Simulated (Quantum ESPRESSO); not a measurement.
## InP (F-43m): modes at Γ and the response to a field

Aim: the zone-centre modes of InP (F-43m).

Program: Quantum ESPRESSO 7.5. Level of theory: DFT LDA, scalar-relativistic, plane waves, PseudoDojo norm-conserving pseudopotentials. Results are calculated unless marked as measured.

Experimental background.

“Universal growth of ultra-thin III–V semiconductor single crystals” (2020, pmc:7414113) reports for InP, zinc blende, by Raman, 532 nm excitation (bulk InP reference crystal): Raman mode (TO, bulk) 306 cm⁻¹ [bulk reference spectrum shown in the supplement; assignment to TO implied by order].

Most raw output is cut from this account.

The database entry behind the starting cell differs from later determinations by our own check (0.1 to 0.3 % short, probably kX units), so it need not match the best structure at ambient conditions.

### 1. The structure

Symmetry: F-43m, No. 216, cubic system. Conventional cell: a = 5.861 Å, b = 5.861 Å, c = 5.861 Å, α = 90.00°, β = 90.00°, γ = 90.00°. In has 4 P at 2.54 Å nearest. Nearest to P lie 4 In at 2.54 Å. Farther neighbours are not listed.

As a file:

```
CELL_PARAMETERS angstrom
-2.93050 0.00000 2.93050
0.00000 2.93050 2.93050
-2.93050 2.93050 0.00000
ATOMIC_POSITIONS crystal
In 0.00000 0.00000 0.00000
P 0.25000 0.25000 0.25000
```

### 2. A probe with smearing

Before anything dear is run, a loose run with smearing shows whether this is a metal and how far the cell is from rest.

The input, probe.in:

```
&CONTROL
  calculation = 'scf'
  prefix      = 'x'
  outdir      = './tmp'
  pseudo_dir  = './pseudo'
  tprnfor     = .true.
  tstress     = .true.
  verbosity   = 'high'
/
&SYSTEM
  ibrav       = 2
  celldm(1)   = 11.07568482
  nat         = 2
  ntyp        = 2
  ecutwfc     = 77.0
  occupations = 'smearing'
  smearing    = 'gaussian'
  degauss     = 0.01
/
&ELECTRONS
  conv_thr         = 1.0d-07
  mixing_beta      = 0.7
  electron_maxstep = 100
/
ATOMIC_SPECIES
 In    114.8180  In.upf
 P      30.9738  P.upf
ATOMIC_POSITIONS crystal
 In     0.000000000   0.000000000   0.000000000
 P      0.250000000   0.250000000   0.250000000
K_POINTS automatic
 6 6 6 1 1 1
```

Run with:

```sh
$ OMP_NUM_THREADS=1 mpirun -n 4 pw.x -nk 4 -in probe.in > probe.out
```

Elapsed: 5.8 s, on 4 MPI ranks of Arm Neoverse V1, shared host.

This step gave:

```yaml
volume_per_atom: 25.17 Å³
pressure: -1.373 GPa
gap_on_the_k_mesh: 1.298 eV
```

A gap of 1.3 eV opens on this mesh, so the crystal is taken as an insulator; the start stands at -1.4 GPa.

### 3. Relaxing the cell and atoms

The relaxation runs at a cutoff a fifth above that of the response, since stress converges more slowly with the basis than frequencies do. Forces and stress are brought to rest with tight thresholds.

The input, relax.in:

```
&CONTROL
  calculation   = 'vc-relax'
  prefix        = 'x'
  outdir        = './tmp'
  pseudo_dir    = './pseudo'
  tprnfor       = .true.
  tstress       = .true.
  forc_conv_thr = 2.0d-05
  etot_conv_thr = 1.0d-07
  nstep         = 40
/
&SYSTEM
  ibrav       = 2
  celldm(1)   = 11.07568482
  nat         = 2
  ntyp        = 2
  ecutwfc     = 92
  occupations = 'fixed'
  nbnd        = 11
/
&ELECTRONS
  conv_thr         = 1.0d-11
  mixing_beta      = 0.7
  electron_maxstep = 100
/
&IONS
/
&CELL
  press_conv_thr = 0.2
/
ATOMIC_SPECIES
 In    114.8180  In.upf
 P      30.9738  P.upf
ATOMIC_POSITIONS crystal
 In     0.000000000   0.000000000   0.000000000
 P      0.250000000   0.250000000   0.250000000
K_POINTS automatic
 8 8 8 1 1 1
```

Run with:

```sh
$ OMP_NUM_THREADS=1 mpirun -n 4 pw.x -nk 4 -in relax.in > relax.out
```

Elapsed: 78 s, on 4 MPI ranks; 5.2 min of CPU time.

The steps of the relaxation:

```csv
step,energy less that of the first step (eV),largest force (eV/Å),pressure (GPa),volume (Å³)
1,0.0000,0.0000,-1.33,50.33
2,-0.0024,0.0000,-0.88,49.99
3,-0.0041,0.0000,-0.18,49.48
4,-0.0041,0.0000,0.00,49.35
5,-0.0041,0.0000,0.00,49.35
6,-0.0041,0.0000,0.00,49.35
```

```
conventional cell, symmetrised  before  after  change
                         a (Å)   5.861  5.823  -0.7 %
                         b (Å)   5.861  5.823  -0.7 %
                         c (Å)   5.861  5.823  -0.7 %
              volume (Å³/atom)   25.17  24.68  -1.9 %
```

The relaxed structure:

```
CELL_PARAMETERS angstrom
-2.91138 0.00000 2.91138
0.00000 2.91138 2.91138
-2.91138 2.91138 0.00000
ATOMIC_POSITIONS crystal
In 0.00000 0.00000 0.00000
P 0.25000 0.25000 0.25000
```

The last row of the table of steps is pw.x's closing run on a basis chosen anew for the final cell, so its energy can jump.

Numbers from this step:

* volume per atom: 24.68 Å³
* pressure: 0.003000 GPa
* gap on the k-mesh: 1.156 eV

The volume changes by -1.9 % from the cell with which this run began.

### 4. Ground state

The response is built on this ground state, so it is converged far tighter than an energy would need. With a gap, occupations are fixed, which also allows the response to an electric field.

The input, scf.in:

```
&CONTROL
  calculation = 'scf'
  prefix      = 'x'
  outdir      = './tmp'
  pseudo_dir  = './pseudo'
  tprnfor     = .true.
  tstress     = .true.
/
&SYSTEM
  ibrav       = 2
  celldm(1)   = 11.00340652
  nat         = 2
  ntyp        = 2
  ecutwfc     = 77.0
  occupations = 'fixed'
  nbnd        = 11
/
&ELECTRONS
  conv_thr         = 1.0d-12
  mixing_beta      = 0.7
  electron_maxstep = 100
/
ATOMIC_SPECIES
 In    114.8180  In.upf
 P      30.9738  P.upf
ATOMIC_POSITIONS crystal
 In     0.000000000   0.000000000   0.000000000
 P      0.250000000   0.250000000   0.250000000
K_POINTS automatic
 8 8 8 1 1 1
```

Run with:

```sh
$ OMP_NUM_THREADS=1 mpirun -n 4 pw.x -nk 4 -in scf.in > scf.out
```

The job ended after 15 s (4 MPI ranks; 61 s of CPU time).

Read from the output:

```yaml
pressure: 0 GPa
```

The cell stands at 0 GPa, close enough for phonons.

### 5. Linear response at Γ

At q = 0 one unit cell holds all displacements; symmetry groups them into irreducible representations that are solved one by one. The response to a field gives ε∞ and the Born charges, which polar modes need.

The input, ph.in:

```
phonons
&INPUTPH
  prefix = 'x'
  outdir = './tmp'
  fildyn = 'g.dyn'
  tr2_ph = 1.0d-18
  epsil  = .true.
/
0.000000000000 0.000000000000 0.000000000000
```

Run with:

```sh
$ OMP_NUM_THREADS=1 mpirun -n 4 ph.x -nk 4 -in ph.in > ph.out
```

Elapsed: 6.3 min, on 4 MPI ranks; 25 min of CPU time.

Numbers from this step:

```
miss of the charge sum rule                                       : 0.001010 e
largest acoustic frequency at the zone centre before the sum rule : 2.3 cm⁻¹
highest optical zone-centre mode (no LO-TO term)                  : 304.1 cm⁻¹
lowest optical zone-centre mode                                   : 304.1 cm⁻¹
mean high-frequency dielectric constant                           : 11.53
largest Born charge in size (third of the trace)                  : 2.462 e
```

Born charge (rows field, columns displacement), before the sum rule (e), principal values of the symmetric part by kind of site:

```
atom  atoms with these values    low  middle   high   mean
 In1                        1   2.46    2.46   2.46   2.46
  P2                        1  -2.46   -2.46  -2.46  -2.46
```

In full for In1:

```
2.46 0.00 0.00
0.00 2.46 0.00
0.00 0.00 2.46
```

High-frequency dielectric tensor:

```
11.53  0.00  0.00
 0.00 11.53  0.00
 0.00  0.00 11.53
```

The acoustic modes at Γ come out as far as 2.3 cm⁻¹ from zero, where they should vanish, a small numerical error; the Born charges miss their sum rule by 0.0010 e, which is good.

### 6. Zone-centre analysis

A rigid shift of the crystal must cost nothing, but grids and finite bases break this; the acoustic sum rule is imposed before the matrix is diagonalised again. With Born charges the intensities follow, and the static dielectric tensor.

The input, dynmat.in:

```
&INPUT
  fildyn = 'g.dyn'
  asr    = 'simple'
  fileig = 'dynmat.eig'
  lperm  = .true.
/
```

Run with:

```sh
$ dynmat.x -in dynmat.in > dynmat.out
```

Wall time 0.45 s (1 thread).

Read from the output:

| Item | Value |
| --- | --- |
| mean static dielectric constant | 14.21 |

Unit eigenvectors of the mass-weighted matrix after the sum rule; no LO-TO term. Modes at Γ, with each element's share of the kinetic energy:

| mode | frequency (cm⁻¹) | symmetry | In % | P % |
| --- | --- | --- | --- | --- |
| 1 | 0.0 | acoustic | 79 | 21 |
| 2 | 0.0 | acoustic | 79 | 21 |
| 3 | 0.0 | acoustic | 79 | 21 |
| 4 | 304.2 | T2 | 21 | 79 |
| 5 | 304.2 | T2 | 21 | 79 |
| 6 | 304.2 | T2 | 21 | 79 |

Displacements in mode 5 (304.2 cm⁻¹), the largest set to 1:
```
In1  0.00 -0.27  0.00
P2   0.00  1.00  0.00
```

Degenerate modes summed, no LO-TO term. Lines of the infrared spectrum (strongest = 100):

```
position (cm⁻¹)  lines merged  label  IR intensity, relative
            304             3     T2                     100
```

Static dielectric tensor (ions relaxed, fixed cell):

```
14.21  0.00  0.00
 0.00 14.21  0.00
 0.00  0.00 14.21
```

The rule moves no optical mode by more than 0.1 cm⁻¹.

### 7. The LO-TO splitting (1 0 0)

A longitudinal polar mode sets up a macroscopic field that stiffens it; the term hangs on the direction from which q goes to zero.

The input, dynmat.in:

```
&INPUT
  fildyn = 'g.dyn'
  asr    = 'simple'
  fileig = 'dynmat.eig'
  q(1)   = 1.0
  q(2)   = 0.0
  q(3)   = 0.0
/
```

Run with:

```sh
$ dynmat.x -in dynmat.in > dynmat.out
```

Elapsed: 0.45 s, on 1 thread.

Numbers from this step:

* highest mode moved by the LO-TO term: 337.6 cm⁻¹

Zone-centre frequencies as printed; negative means imaginary. Modes:

```csv
mode,frequency (cm⁻¹)
1,0
2,0
3,0
4,304.1
5,304.1
6,337.6
```

The field moves one mode, from 304 to 338 cm⁻¹; the others stay.

### 8. What came out

```
space group after relaxation                                           : F-43m
volume per atom                                                        : 24.7 Å³
gap on the k-mesh                                                      : 1.16 eV
highest optical zone-centre mode (no LO-TO term)                       : 304.1 cm⁻¹
highest mode moved by the LO-TO term                                   : 337.6 cm⁻¹
mean high-frequency dielectric constant                                : 11.5
largest Born charge in size (third of the trace)                       : 2.46 e
mean static dielectric constant                                        : 14.2
imaginary optical modes at the zone centre (no q mesh in this session) : none
```

In words: At the LDA level the optical modes of InP (F-43m) at the zone centre (no LO-TO term) lie at 304 cm⁻¹. Along the directions run, the highest mode that the macroscopic field moves lies at 338 cm⁻¹. Lattice motion raises the mean dielectric constant from 11.53 to 14.21. The Born charge of In is 2.461 e against a formal charge of +3, somewhat under it. The Lyddane-Sachs-Teller relation holds: (ωLO/ωTO)² is 1.23 and ε₀/ε∞ is 1.23. These are harmonic frequencies at zero temperature: anharmonic shifts and linewidths and thermal expansion are left out.

Calculation against experiment:

| quantity | measured | LDA PseudoDojo norm-conserving, Quantum ESPRESSO |
| --- | --- | --- |
| Raman mode, TO, bulk (cm⁻¹) | 306 | 304 (-0.6 %) |

Measured values from pmc:7414113 (2020).

Verdict: The Raman mode is off by -0.6 %: good agreement. The grades are ours: good and fair within 3 and 7 % for the Raman mode. For Raman mode the calculation has a static lattice, without zero-point motion or thermal expansion.

[Host names and launcher messages were left out of these logs when they were recorded.]

[Logs are printed without paths, hosts, clocks, repeated set-up lines and the standing remarks that a program may print on its own settings, such as how far it seeks lower states.]

[Hosts, paths, dates, database ids (printed as entryN), source tags and the programs' standing remarks are cut or masked in the printed files.]
